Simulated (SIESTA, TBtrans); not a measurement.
# point contact of two Au(111) tips, apexes (Au and Au) 2.8 Å apart as built, 3 x 3 cell: electron transport, first of a series, part 4 of 4

The experiment to be met: in break junctions of the monovalent metals, Au among them, the last plateau before tunnelling lies close to 1 G0 and is taken as a one-atom contact (Quantum properties of atomic-sized conductors (review, 2002), arXiv cond-mat/0208239). Aim: the trend of the conductance over a series that starts from point contact of two Au(111) tips, apexes (Au and Au) 2.8 Å apart as built, 3 x 3 cell. The current runs along the third cell vector; the first and last atoms are layers of the leads.

SIESTA 5.4.2 and TBtrans 5.4.2; PBEsol, numerical atomic orbitals (SZP), PseudoDojo norm-conserving files converted to PSML; Green functions with half-infinite leads (the session's first sound run).

So far, transmission at the Fermi level: step 4 (transmission at zero bias, case apex distance 2.8 Å) 0.943; step 6 (another cell, case apex distance 2.95 Å) 0.939; step 8 (another cell, case apex distance 3.35 Å) 0.838; step 10 (another cell, case apex distance 3.85 Å) 0.542; step 12 (another cell, case apex distance 4.45 Å) 0.172.

## Step 13: The junction at zero bias, case apex distance 5.15 Å

This step: PBEsol, numerical atomic orbitals (SZP), PseudoDojo norm-conserving files converted to PSML; periodic run of the junction (SIESTA 5.4.2).

Changed here: apex distance 5.15 Å.

Input file DEV.fdf:

```
SystemLabel DEV
NumberOfAtoms 71
NumberOfSpecies 1
%block ChemicalSpeciesLabel
  1 79 Au
%endblock ChemicalSpeciesLabel
LatticeConstant 1.0 Ang
%block LatticeVectors
  8.845906 0.000000 0.000000
  4.422953 7.660779 0.000000
  0.000000 0.000000 28.984751
%endblock LatticeVectors
AtomicCoordinatesFormat Ang
%block AtomicCoordinatesAndAtomicSpecies
  0.000000 0.000000 1.203775 1
  1.474318 2.553593 1.203775 1
  2.948635 5.107186 1.203775 1
  2.948635 0.000000 1.203775 1
  4.422953 2.553593 1.203775 1
  5.897271 5.107186 1.203775 1
  5.897271 0.000000 1.203775 1
  7.371588 2.553593 1.203775 1
  8.845906 5.107186 1.203775 1
  1.474318 0.851198 3.611326 1
  2.948635 3.404791 3.611326 1
  4.422953 5.958384 3.611326 1
  4.422953 0.851198 3.611326 1
  5.897271 3.404791 3.611326 1
  7.371588 5.958384 3.611326 1
  7.371588 0.851198 3.611326 1
  8.845906 3.404791 3.611326 1
  10.320223 5.958384 3.611326 1
  2.948635 1.702395 6.018877 1
  4.422953 4.255988 6.018877 1
  5.897271 6.809581 6.018877 1
  5.897271 1.702395 6.018877 1
  7.371588 4.255988 6.018877 1
  8.845906 6.809581 6.018877 1
  8.845906 1.702395 6.018877 1
  10.320223 4.255988 6.018877 1
  11.794541 6.809581 6.018877 1
  5.897271 5.107186 8.426427 1
  4.422953 2.553593 8.426427 1
  7.371588 2.553593 8.426427 1
  5.897271 3.404791 10.713600 1
  5.897271 3.404791 15.863600 1
  5.897271 5.107186 18.150773 1
  4.422953 2.553593 18.150773 1
  7.371588 2.553593 18.150773 1
  2.948635 1.702395 20.558324 1
  4.422953 4.255988 20.558324 1
  5.897271 6.809581 20.558324 1
  5.897271 1.702395 20.558324 1
  7.371588 4.255988 20.558324 1
  8.845906 6.809581 20.558324 1
  8.845906 1.702395 20.558324 1
  10.320223 4.255988 20.558324 1
  11.794541 6.809581 20.558324 1
  0.000000 0.000000 22.965875 1
  1.474318 2.553593 22.965875 1
  2.948635 5.107186 22.965875 1
  2.948635 0.000000 22.965875 1
  4.422953 2.553593 22.965875 1
  5.897271 5.107186 22.965875 1
  5.897271 0.000000 22.965875 1
  7.371588 2.553593 22.965875 1
  8.845906 5.107186 22.965875 1
  1.474318 0.851198 25.373425 1
  2.948635 3.404791 25.373425 1
  4.422953 5.958384 25.373425 1
  4.422953 0.851198 25.373425 1
  5.897271 3.404791 25.373425 1
  7.371588 5.958384 25.373425 1
  7.371588 0.851198 25.373425 1
  8.845906 3.404791 25.373425 1
  10.320223 5.958384 25.373425 1
  2.948635 1.702395 27.780976 1
  4.422953 4.255988 27.780976 1
  5.897271 6.809581 27.780976 1
  5.897271 1.702395 27.780976 1
  7.371588 4.255988 27.780976 1
  8.845906 6.809581 27.780976 1
  8.845906 1.702395 27.780976 1
  10.320223 4.255988 27.780976 1
  11.794541 6.809581 27.780976 1
%endblock AtomicCoordinatesAndAtomicSpecies
XC.Functional GGA
XC.Authors PBEsol
PAO.BasisSize SZP
PAO.EnergyShift 0.01 Ry
PAO.SplitNorm 0.15
Mesh.Cutoff 300 Ry
ElectronicTemperature 300 K
Spin non-polarized
MaxSCFIterations 200
SCF.MustConverge true
SCF.DM.Tolerance 0.0001
SCF.H.Tolerance 0.001 eV
SCF.Mixer.Method Pulay
SCF.Mixer.Weight 0.05
SCF.Mixer.History 10
WriteMullikenPop 1
%block kgrid.MonkhorstPack
  4 0 0 0.0
  0 4 0 0.0
  0 0 2 0.0
%endblock kgrid.MonkhorstPack
%block TS.Elecs
  Left
  Right
%endblock TS.Elecs
%block TS.Elec.Left
  HS ELEC.TSHS
  chemical-potential Left
  semi-inf-direction -A3
  electrode-position 1
  bulk false
  Eta 0.0001 eV
  Out-of-core true
  tbt.Out-of-core false
%endblock TS.Elec.Left
%block TS.Elec.Right
  HS ELEC.TSHS
  chemical-potential Right
  semi-inf-direction +A3
  electrode-position end -1
  bulk false
  Eta 0.0001 eV
  Out-of-core true
  tbt.Out-of-core false
%endblock TS.Elec.Right
%block TS.ChemPots
  Left
  Right
%endblock TS.ChemPots
%block TS.ChemPot.Left
  mu V/2
  contour.eq
    begin
      C-Left
      T-Left
    end
%endblock TS.ChemPot.Left
%block TS.Contour.C-Left
  part circle
  from -130.0 eV + V/2 to -10 kT + V/2
  points 40
  method g-legendre
%endblock TS.Contour.C-Left
%block TS.Contour.T-Left
  part tail
  from prev to inf
  points 10
  method g-fermi
%endblock TS.Contour.T-Left
%block TS.ChemPot.Right
  mu -V/2
  contour.eq
    begin
      C-Right
      T-Right
    end
%endblock TS.ChemPot.Right
%block TS.Contour.C-Right
  part circle
  from -130.0 eV - V/2 to -10 kT - V/2
  points 40
  method g-legendre
%endblock TS.Contour.C-Right
%block TS.Contour.T-Right
  part tail
  from prev to inf
  points 10
  method g-fermi
%endblock TS.Contour.T-Right
TS.Elecs.Neglect.Principal true
TS.Contours.Eq.Pole 2.5 eV
%block TS.Contours.nEq
  neq
%endblock TS.Contours.nEq
%block TS.Contour.nEq.neq
  part line
  from -|V|/2 - 5 kT to |V|/2 + 5 kT
  delta 0.02 eV
  method mid-rule
%endblock TS.Contour.nEq.neq
SaveElectrostaticPotential true
DM.UseSaveDM true
SolutionMethod diagon
TS.HS.Save true
```

Command:

```sh
> OMP_NUM_THREADS=1 mpirun -n 4 siesta DEV.fdf > s5.scf0.out
```

The log of the run:

```text
[...]
initatomlists: Number of atoms, orbitals, and projectors:     71   923  1775
siesta: k-grid: Number of k-points = 23
Attempting to read DM from file... Failed...
InitMesh: MESH = 80 x 80 x 320 = 2048000
[...]
iscf     Eharris(eV)        E_KS(eV)     FreeEng(eV)     dDmax    Ef(eV) dHmax(eV)
[...]
scf:   18  -284668.633533  -284668.633580  -284668.684744  0.000064 -2.288500  0.007876
   scf:   19  -284668.633366  -284668.633476  -284668.684774  0.000085 -2.289371  0.002815
   scf:   20  -284668.633444  -284668.633460  -284668.684776  0.000032 -2.289747  0.001264
   scf:   21  -284668.633451  -284668.633455  -284668.684777  0.000007 -2.289849  0.000999
[...]
SCF Convergence by DM+H criterion
max |DM_out - DM_in|         :     0.0000074155
max |H_out - H_in|      (eV) :     0.0009990237
SCF cycle converged after 21 iterations
siesta:         Total = -284668.633455
siesta:         Fermi =      -2.289849
dhscf: Vacuum level (max, mean) =    1.496855    0.860161 eV
Job completed
```

The job ended after 9.3 min (4 MPI ranks of Arm Neoverse V1, shared host; peak memory 1.3 GiB).

The largest force on an atom between the electrode layers is 3.4 eV/Å, so this geometry lies far from its minimum at this level.

## Step 14: T(E) at 0 V, case apex distance 5.15 Å

This step: PBEsol, numerical atomic orbitals (SZP), PseudoDojo norm-conserving files converted to PSML; Hamiltonian of the periodic cell between leads' self-energies (TBtrans 5.4.2).

Input file TBT.fdf:

```
TS.Voltage 0 eV
TBT.HS DEV.TSHS
%block TBT.k
  4 0 0 0.0
  0 4 0 0.0
  0 0 1 0.0
%endblock TBT.k
%block TBT.Contour.line
  from -1.02 eV to 1.02 eV
  delta 0.04 eV
  method mid-rule
%endblock TBT.Contour.line
TBT.T.Bulk true
TBT.DOS.Gf true
TBT.T.Eig 3
TBT.Elecs.Eta 0.0001 eV
%include DEV.fdf
```

Command:

```sh
> OMP_NUM_THREADS=1 mpirun -n 4 tbtrans TBT.fdf > s5.tbt0.out
```

The log of the run:

```text
[set-up: chosen lines alone; mixer, timer, moment and ruler lines and repeats of a warning are left out throughout]
                           *  WELCOME TO TBtrans  *
reinit: Reading from file TBT.fdf
reinit: System Label: DEV
tbt: Number of transport k-points = 10
tbt: Electronic temperature (reference)             =  300.0000 K
tbt: No applied bias
tbt:           >> Electrodes <<
tbt: >> Left
tbt:   Chemical shift                               =    0.000000 eV
tbt:   Electronic temperature                       =  300.000000 K
[...]
tbt:   Electronic temperature                       =  300.000000 K
tbt:   Electrode self-energy imaginary Eta          =  0.1000E-03 eV
ts:              >> TBtrans contour <<
 Left principal cell is perfect!
 Right principal cell is perfect!
Region (17): [A]-device
  [ 28 -- 44 ]
  [ 1 -- 27 ]
  [ 28 -- 31 ]
  [ 45 -- 71 ]
  [ 33 -- 44 ]
Region (4): [TRI] device region
tbt: [memory] sum of electrode and sparse: 26.631 MB
tbt: Estimated file size of DEV.TBT.nc: 1.818 MB
[...]
Currents (ensure entire Fermi function window):
Left -> Right, V [V] / I [A]:  0.00000     V /  0.00000     A
Left -> Right, V [V] / P [W]:  0.00000     V /  0.00000     W
```

Run time: 9.6 min. Hardware: 4 MPI ranks; peak memory 0.39 GiB.

One spin. Table of transmission by energy, zero at the Fermi level:

energy (eV), transmission and a bar from the least value:
```
   -1.000     0.0040 
   -0.920     0.0046 #
   -0.800     0.0056 ##
   -0.720     0.0062 ##
   -0.600     0.0324 ##############################
   -0.520     0.0083 ####
   -0.440     0.0088 #####
   -0.320     0.0108 #######
   -0.240     0.0125 #########
   -0.160     0.0145 ###########
   -0.040     0.0182 ###############
    0.000     0.0196 ################
    0.040     0.0211 ##################
    0.120     0.0234 ####################
    0.160     0.0122 #########
    0.240     0.0126 #########
    0.320     0.0138 ##########
    0.440     0.0158 ############
    0.520     0.0171 ##############
    0.600     0.0184 ###############
    0.720     0.0203 #################
    0.800     0.0213 ##################
    0.920     0.0224 ###################
    1.000     0.0226 ####################
```

The conductance is 0.0196 G0, 0.021 times that of the case apex distance 2.8 Å. At the Fermi level one eigenchannel carries it, with T = 0.020 (means over the transverse mesh). The thermopower is negative, since T(E) rises through the Fermi level.

## Step 15: Side by side

The runs compared:

| case | conductance (G₀) |
| --- | --- |
| apex distance 2.8 Å | 0.9373 |
| apex distance 2.95 Å | 0.9340 |
| apex distance 3.35 Å | 0.8355 |
| apex distance 3.85 Å | 0.5419 |
| apex distance 4.45 Å | 0.1719 |
| apex distance 5.15 Å | 0.01961 |

The runs together. Table of transmission by energy, zero at the Fermi level:

| energy (eV) | apex distance 2.8 Å | apex distance 2.95 Å | apex distance 3.35 Å | apex distance 3.85 Å | apex distance 4.45 Å | apex distance 5.15 Å |
| --- | --- | --- | --- | --- | --- | --- |
| -1.000 | 0.775 | 0.663 | 0.392 | 0.168 | 0.0407 | 0.00404 |
| -0.920 | 0.803 | 0.697 | 0.426 | 0.186 | 0.0457 | 0.00458 |
| -0.800 | 0.839 | 0.747 | 0.482 | 0.219 | 0.0548 | 0.00558 |
| -0.680 | 0.829 | 0.749 | 0.518 | 0.287 | 0.0859 | 0.00891 |
| -0.600 | 0.845 | 0.769 | 0.532 | 0.277 | 0.125 | 0.0324 |
| -0.520 | 0.868 | 0.800 | 0.576 | 0.337 | 0.0821 | 0.00828 |
| -0.400 | 0.936 | 0.898 | 0.646 | 0.328 | 0.0885 | 0.00938 |
| -0.360 | 0.966 | 0.899 | 0.655 | 0.344 | 0.0941 | 0.0100 |
| -0.280 | 0.945 | 0.896 | 0.694 | 0.382 | 0.107 | 0.0116 |
| -0.200 | 0.948 | 0.915 | 0.740 | 0.425 | 0.123 | 0.0135 |
| -0.120 | 0.951 | 0.931 | 0.783 | 0.471 | 0.141 | 0.0157 |
| 0.000 | 0.943 | 0.939 | 0.838 | 0.542 | 0.172 | 0.0196 |
| 0.120 | 0.790 | 0.813 | 0.840 | 0.648 | 0.207 | 0.0234 |
| 0.160 | 0.961 | 0.962 | 0.721 | 0.389 | 0.112 | 0.0122 |
| 0.200 | 0.883 | 0.811 | 0.622 | 0.369 | 0.111 | 0.0122 |
| 0.280 | 0.762 | 0.723 | 0.600 | 0.380 | 0.119 | 0.0132 |
| 0.400 | 0.757 | 0.725 | 0.619 | 0.409 | 0.133 | 0.0151 |
| 0.520 | 0.789 | 0.755 | 0.649 | 0.439 | 0.148 | 0.0171 |
| 0.600 | 0.819 | 0.782 | 0.672 | 0.460 | 0.158 | 0.0184 |
| 0.680 | 0.857 | 0.817 | 0.699 | 0.480 | 0.167 | 0.0197 |
| 0.800 | 0.926 | 0.881 | 0.749 | 0.511 | 0.179 | 0.0213 |
| 0.920 | 1.01 | 0.960 | 0.814 | 0.545 | 0.188 | 0.0224 |
| 1.000 | 1.06 | 1.02 | 0.864 | 0.568 | 0.191 | 0.0226 |

## Step 16: The series

This step: conductance over a series of junctions (SIESTA post-processed).

The members are gathered to read the trend.

The conductance by apex distance:

| apex distance (Å) | conductance (G0 = 2e²/h, a cell) |
| --- | --- |
| 2.800 | 0.937 |
| 2.950 | 0.934 |
| 3.350 | 0.836 |
| 3.850 | 0.542 |
| 4.450 | 0.172 |
| 5.150 | 0.0196 |

## Step 17: Outcome

```yaml
conductance_apex_distance_2p8_a: 0.937 G₀
conductance_apex_distance_5p15_a: 0.0196 G₀
```

What this shows: The conductance goes from 0.937 to 0.0196 G0 as the apex distance goes from 2.8 to 5.15 Å; it stays within 3 % a step up to 2.95 and falls from there. Against the experiment, the case apex distance 2.95 Å gives 0.934 G0, which agrees. A histogram averages over many geometries, of which this is one. The geometry stands as built, unrelaxed; at zero bias the first case bears forces up to 2.5 eV/Å on atoms away from the electrode layers. The gap nears the reach of the confined orbitals, which cut the vacuum tails short, so tunnelling comes out too weak there. The lower face lies in the electrode layer itself, so the junction's own Hamiltonian is kept there and the leads enter by their self-energies alone. The transverse mesh and the energy step were not refined, so the conductance is not shown to be converged. Spin-orbit coupling is left out. Of the session's 19 records, 5 are not shown: repeated electrode runs and relaxations, cycles of the same form as earlier ones, some side tests of settings, or summaries that rest on unsound runs.

[Logs are printed without paths, hosts, clocks, repeated set-up lines and the standing remarks that a program may print on its own settings, such as how far it seeks lower states.]

[Hosts, paths, dates, database ids (printed as entryN), source tags and the programs' standing remarks are cut or masked in the printed files.]

[The hand estimate by Mott's formula is printed only where it lies within 25 % of the full integral.]
